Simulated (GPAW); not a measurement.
An input for GPAW 26.7.0 (TiO2 (Anatase)):

```python
import json
import numpy as np
from gpaw.mpi import world
from ase import Atoms
from gpaw import GPAW, PW, FermiDirac

atoms = Atoms(['Ti', 'Ti', 'O', 'O', 'O', 'O'],
    cell=[[-1.9292094213, 1.9292094213, 4.8506040801],
      [1.9292094213, -1.9292094213, 4.8506040801],
      [1.9292094213, 1.9292094213, -4.8506040801]],
    scaled_positions=[[0.0000000000, 0.0000000000, 0.0000000000],
      [0.7500000000, 0.2500000000, 0.5000000000],
      [0.2081000000, 0.2081000000, 0.0000000000],
      [0.9581000000, 0.4581000000, 0.5000000000],
      [0.5419000000, 0.0419000000, 0.5000000000],
      [0.7919000000, 0.7919000000, 0.0000000000]],
    pbc=(True, True, True))
calc = GPAW(mode=PW(600),
    xc='LDA',
    kpts={'size': (8, 8, 8), 'gamma': True},
    occupations=FermiDirac(0.001),
    nbands=-9,
    convergence={'density': 1e-6, 'bands': -3},
    maxiter=100,
    txt='gs.txt')
atoms.calc = calc
res = {'energy': atoms.get_potential_energy()}
kpts = calc.get_ibz_k_points()
res['kpts'] = kpts
res['eigenvalues'] = [calc.get_eigenvalues(kpt=k) for k in range(len(kpts))]
res['n_electrons'] = calc.get_number_of_electrons()
calc.write('gs.gpw')

if world.rank == 0:
    with open('result.json', 'w') as f:
        json.dump(res, f, default=lambda x: x.tolist())
```

```sh
mpirun -n 4 gpaw python run.py
```

Q: How long will it take on 4 MPI ranks of Arm Neoverse N1, shared host, and how much memory?

It took 59 s; on shared hardware allow 30 s to 2 min. Peak host memory was 1 GiB.

[Paths, hosts, dates, memory and timing lines, banners, echoed tables and standing remarks are left out of the program output.]

[Logs are printed without paths, hosts, clocks, repeated set-up lines and the standing remarks that a program may print on its own settings, such as how far it seeks lower states.]

[Runs of the session that timed out or met a known fault of the program may be left out.]

[Hosts, paths, dates, database ids (printed as entryN), source tags and the programs' standing remarks are cut or masked in the printed files.]
